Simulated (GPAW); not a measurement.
# Raising the in-plane dielectric function of layered GaS with a bootstrap exchange-correlation kernel

Gallium sulfide in the P6₃/mmc structure is a layered semiconductor with an indirect gap. Its refractive index for light polarised in the layers governs how thin flakes reflect and guide light. The random-phase approximation (RPA) leaves out the attraction between the excited electron and the hole, which moves oscillator strength to lower energy and so raises the dielectric function below the edge. The question is how much of a rise the simplest long-range kernel gives when its strength is fixed by the bootstrap condition and not fitted.

## From the Dyson equation to one quadratic

In atomic units, let χ̄ be the density response with the long-range Coulomb term v₀ = 4π/q² removed, and v̄ the Coulomb interaction without that term. Then

χ̄ = χ₀ + χ₀(v̄ + f_xc)χ̄,  ε = 1 − v₀χ̄₀₀.

With f_xc = 0 this gives χ̄_RPA, local fields included. The first approximation is to let f_xc = −α/q² act only on the head of the matrix, the element with both reciprocal-lattice vectors zero. The equation for that element then closes exactly:

1/χ̄₀₀ = 1/χ̄_RPA,₀₀ − f_xc,

ε − 1 = (ε_RPA − 1) / [1 − (α/4π)(ε_RPA − 1)].

The second approximation is the bootstrap condition, f_xc = ε⁻¹(0)/χ₀(0), a model assumption that ties the kernel to the static screening it produces. With ε_IP the independent-particle constant, x = ε_RPA(0) − 1 and x₀ = ε_IP(0) − 1, it reads

α/4π = 1/[ε(0) x₀].

Inserting this in the static formula gives

x₀ε² − (x + x₀ + xx₀)ε + x = 0.

The larger root is the physical one, since the other lies below 1. Dividing by x₀ε shows what sets the rise:

ε(0) − ε_RPA(0) = (x/x₀)[1 − 1/ε(0)].

Local fields make x smaller than x₀, so the static rise is below 1 in any substance treated this way. Where ε is large, the rise depends mainly on the ratio x/x₀ and only weakly on the size of ε itself.

The third approximation is to use the same static α at all frequencies.

## Input

| quantity | symbol | value | unit | origin |
| --- | --- | --- | --- | --- |
| origin of the cell | cell | measured (diffraction) | – | structure |
| k-point mesh of the calculation | k | 12×12×6 | – | setting of the run |
| cutoff for local fields | E_LF | 60 | eV | setting of the run |
| Lorentzian broadening of the spectrum | η | 0.1 | eV | setting of the run |
| least direct gap on the mesh, scissors shift included | E_g^dir | 2.427 | eV | computed [1] |
| scissors shift in both calculations | Δ | 1 | eV | chosen condition |
| static RPA dielectric constant with local fields | ε_RPA(0) | 5.839 | – | computed [2] |
| photon energy below the edge | E_b | 1.697 | eV | chosen condition |
| RPA ε₁ there | ε_RPA(E_b) | 6.224 | – | computed [2] |
| static constant without local fields (independent particles) | ε_IP(0) | 6.613 | – | computed [2] |

[1] Computed: GPAW 26.7.0, DFT, LDA, plane-wave PAW (GPAW data sets), scalar-relativistic, bands on a dense mesh at fixed density.

[2] Computed: GPAW 26.7.0, DFT, LDA, plane-wave PAW (GPAW data sets), scalar-relativistic, linear-response TDDFT, optical limit.

The cell is the measured one, so errors of the LDA in the layer spacing do not enter. The scissors shift is a chosen value, not one fitted to the measured gap.

## Static constant

The two susceptibilities are

x = 5.839 − 1 = 4.839,

x₀ = 6.613 − 1 = 5.613.

If the difference between them is ignored (ε_IP ≈ ε_RPA), the quadratic reduces to (ε − 1)² = εx, and

ε⁽¹⁾(0) = 1 + 4.839/2 + √(4.839²/4 + 4.839) = 6.690.

Keeping the difference, the linear coefficient is

b = x + x₀ + xx₀ = 4.839 + 5.613 + 4.839 × 5.613 = 37.61,

and the larger root is

ε(0) = [37.61 + √(37.61² − 4 × 4.839 × 5.613)] / (2 × 5.613) = 6.569.

The rise over the RPA is

δε = 6.569 − 5.839 = 0.730,

or about 13%. The shorter closure gives 0.851, because replacing x₀ by the smaller x makes the kernel too strong.

## Below the edge

The strength of the kernel is

α = 4π/(6.569 × 5.613) = 0.341.

At 1.697 eV, which is 0.730 eV below the least direct gap, the RPA value is 6.224. Neglecting the small imaginary part that the broadening leaves there,

ε(E_b) = 1 + (6.224 − 1) / [1 − 0.341 × (6.224 − 1)/(4π)] = 7.087,

n(E_b) = √7.087 = 2.662.

The rise is now 0.863, larger than the static one because the same kernel acts on a larger susceptibility.

A bound exciton would appear where the denominator vanishes, which requires

ε_c = 1 + 4π/0.341 = 37.9.

The RPA value at 1.697 eV is far below this. At an ordinary three-dimensional band edge the real part stays finite, so nothing forces it up to ε_c. I therefore expect this kernel to strengthen absorption near the edge without producing a separate bound line, although excitons are observed in GaS.

## How far the head-only result may be off

The reference will be the full matrix solution, with the kernel on all reciprocal-lattice vectors. I take this to mean −α/|q + G|² with a single α. For G ≠ 0 the Coulomb interaction is then multiplied by 1 − α/4π, which weakens it by about 3%.

Local fields lower the static constant by 6.613 − 5.839 = 0.774. Weakening them by 3% gives back at most about 0.02, because their effect grows less than linearly with the interaction. The derivative of the quadratic's root with respect to x is about 1.2, so ε(0) should move up by no more than about 0.03. At 1.697 eV the corresponding factor is about 1.4, and the shift is again about 0.03 at most.

I leave the worked values unshifted and set the error bars somewhat wider than this, to allow for details of the iteration.

These bars concern the matrix solution built on the same χ₀. They do not cover the distance to a measurement: an error in ε_RPA(0) from the LDA states or the chosen scissors shift passes about one for one into ε(0), though hardly into the rise.

## Committed values

- **Static constant, ε_IP kept:** 6.57 ± 0.05, with the reference more likely above than below.
- **Static constant, ε_IP ≈ ε_RPA:** 6.69 ± 0.15, expected to lie about 0.1 above the reference.
- **Static rise over the RPA:** 0.73 ± 0.05.
- **ε₁ at 1.697 eV:** 7.09 ± 0.05, with the reference again more likely above.

## What the full matrix solution shows

| quantity | this estimate | held against | unit | estimate less reference |
| --- | --- | --- | --- | --- |
| static constant, against the full matrix solution with the kernel on all reciprocal-lattice vectors | 6.569 | 6.586 (a) | – | −0.017 (−0.3 %) |
| static constant with ε₀ ≈ ε_RPA, same reference | 6.690 | 6.586 (a) | – | +0.10 (+1.6 %) |
| rise over the RPA | 0.730 | 0.747 (a) | – | −0.017 (−2.3 %) |
| ε₁ below the edge | 7.087 | 7.104 (a) | – | −0.017 (−0.2 %) |

(a) Full calculation, as in [2].

All four bars held, though the rise is no separate test: it is the static constant less the same RPA value on both sides. The bars were also poorly set. I had argued that the head-only form comes out low by at most about 0.03, then left the values unshifted inside a symmetric bar of 0.05; the miss is 0.017, in the argued direction. For the shorter closure I committed a value that I expected to be about 0.1 too high, and it was. The bar of 0.15 covered a known bias that should have been subtracted.

The size and sign of the 0.017 fit the weakening of the local fields by the kernel at finite reciprocal-lattice vectors, which the head-only form leaves out. In the shorter closure, the replacement of ε_IP by ε_RPA adds 0.121 and this omission takes back 0.017, which leaves the miss of 0.10.

With the full kernel, the in-plane dielectric function rises over the RPA by 0.747 at zero frequency and by about 0.88 at 1.697 eV. Both calculations share the same χ₀, so the agreement tests the algebra of the kernel and not its physics. One static α can't give a series of bound states, and the excitons observed in GaS lie outside this model.

## The input that limits the accuracy

For the rise, the limiting input is the ratio x/x₀, to which it is nearly proportional. For ε(0) itself it is ε_RPA(0), and behind that the scissors shift. If x and x₀ change together, an error in ε_RPA(0) passes into ε(0) slightly more than fully.

A rigid shift leaves the orbitals and their dipoles unchanged, so each transition contributes to x₀ in inverse proportion to its energy. Read as a single oscillator, x/(1 − E²/E₀²), the growth of ε_RPA from 5.839 to 6.224 at 1.697 eV puts the mean transition energy E₀ near 6 eV. Another 0.3 eV of shift would then lower x₀ by about 5%, and ε(0) by roughly 0.2, more than ten times the miss found here. The choice of shift therefore matters far more for ε(0) than the head-only form of the kernel does.

The measured structure used here goes back to an entry of the Crystallography Open Database.

Wall times in the study that this comes from, which may hold more runs than are used here (GPAW, LDA, GaS, 8 atoms, cutoff 450 eV), all on 1 thread of Arm Neoverse V1, shared host:

| run | k-mesh | local-field cutoff | runs | wall time |
| --- | --- | --- | --- | --- |
| SCF | 9×9×2 | – | 1 | 43 s |
| states at fixed density | 12×12×6 | – | 1 | 19 min |
| dielectric function | 12×12×6 | 60 eV | 2 | 2.4 to 2.5 min each |

Each time is that of one step. Some steps read the files of earlier runs, which need not all be listed here.
